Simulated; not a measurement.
A series of runs on BaSrYSbO6 (F-43m).

Symmetry: F-43m, No. 216, cubic system. The conventional cell has a = 8.465 Å, b = 8.465 Å, c = 8.465 Å, α = 90.00°, β = 90.00°, γ = 90.00°. Ba has 12 O at 2.99 Å nearest. Nearest to Sr lie 12 O at 2.99 Å. Nearest to Y lie 6 O at 2.23 Å. Sb has 6 O at 2.01 Å nearest. O has 1 Sb at 2.01 Å and 1 Y at 2.23 Å and 2 Sr at 2.99 Å and 2 Ba at 2.99 Å nearest. Farther neighbours and most contacts between anions are not listed.

```cif
data_structure
_symmetry_space_group_name_H-M 'P 1'
_symmetry_Int_Tables_number 1
_cell_length_a 5.9858
_cell_length_b 5.9858
_cell_length_c 5.9858
_cell_angle_alpha 60.000
_cell_angle_beta 60.000
_cell_angle_gamma 60.000
_cell_volume 151.65
loop_
_atom_site_label
_atom_site_type_symbol
_atom_site_fract_x
_atom_site_fract_y
_atom_site_fract_z
_atom_site_occupancy
Ba1 Ba 0.25000 0.25000 0.25000 1
Sr2 Sr 0.75000 0.75000 0.75000 1
Y3 Y 0.50000 0.50000 0.50000 1
Sb4 Sb 0.00000 0.00000 0.00000 1
O5 O 0.76308 0.23692 0.23692 1
O6 O 0.23692 0.76308 0.76308 1
O7 O 0.76308 0.76308 0.23692 1
O8 O 0.23692 0.23692 0.76308 1
O9 O 0.23692 0.76308 0.23692 1
O10 O 0.76308 0.23692 0.76308 1
```

The cell and positions are those that the Materials Project relaxed with its own functionals (PBE, PBE+U or r2SCAN), kept fixed. Spin-orbit coupling is left out unless a run names it.

Gaps on one mesh (2×2×2 mesh, 632 empty bands, screening to 150 eV, PAW set soft_1 files) as the start is changed. Program: an electronic-structure code.

```tsv
run	U (eV)	start gap (eV)	G0W0 gap (eV)
PBE	0	3.552	5.222
PBE+U(Y-d,1)	1	3.533	5.224
PBE+U(Y-d,10)	10	3.365	5.204
```

Question: Fit the last column against U by a straight line and predict the withheld run, PBE+U(Y-d,8) (U = 8). How good is the prediction?

Least squares: the means are x = 3.667 and y = 5.217 eV; Σ(x − x̄)(y − ȳ) = -0.1187 and Σ(x − x̄)² = 60.67, so the slope is -0.001957.

G0W0: 5.224 −0.00196 x eV, with an r.m.s. residual of 0.002 eV. It predicts 5.209 eV; the run gave 5.216 eV, a miss of +0.007 eV, 35 % of the range of the series.

The slopes are -0.019 (start) and -0.002 (G0W0) eV per unit.

Limits: not at the basis limit; no spin-orbit coupling; coarse k mesh.

[Paths, hosts, dates, memory and timing lines, banners, echoed tables and standing remarks are left out of the program output.]

Wall times in the study that this comes from, which may hold more runs than are used here (G0W0, BaSrYSbO6, 10 atoms, k-mesh 2×2×2, cutoff 420 eV, 632 empty bands, screening cutoff 150 eV, contour deformation), all on 1 × NVIDIA H100 80GB HBM3 (shared by up to 6 runs) with 2 threads of AMD EPYC 7R13 (Zen 3), shared host:

| level | runs | wall time |
| --- | --- | --- |
| PBE | 1 | 13 s |
| PBE+U | 3 | 11 to 12 s each |

[Logs are printed without paths, hosts, clocks, repeated set-up lines and the standing remarks that a program may print on its own settings, such as how far it seeks lower states.]

[Runs of the session that timed out or met a known fault of the program may be left out.]

[Cells called generated may have been cut or substituted from an entry of the Crystallography Open Database or the Materials Project.]

[Hosts, paths, dates, database ids (printed as entryN), source tags and the programs' standing remarks are cut or masked in the printed files.]
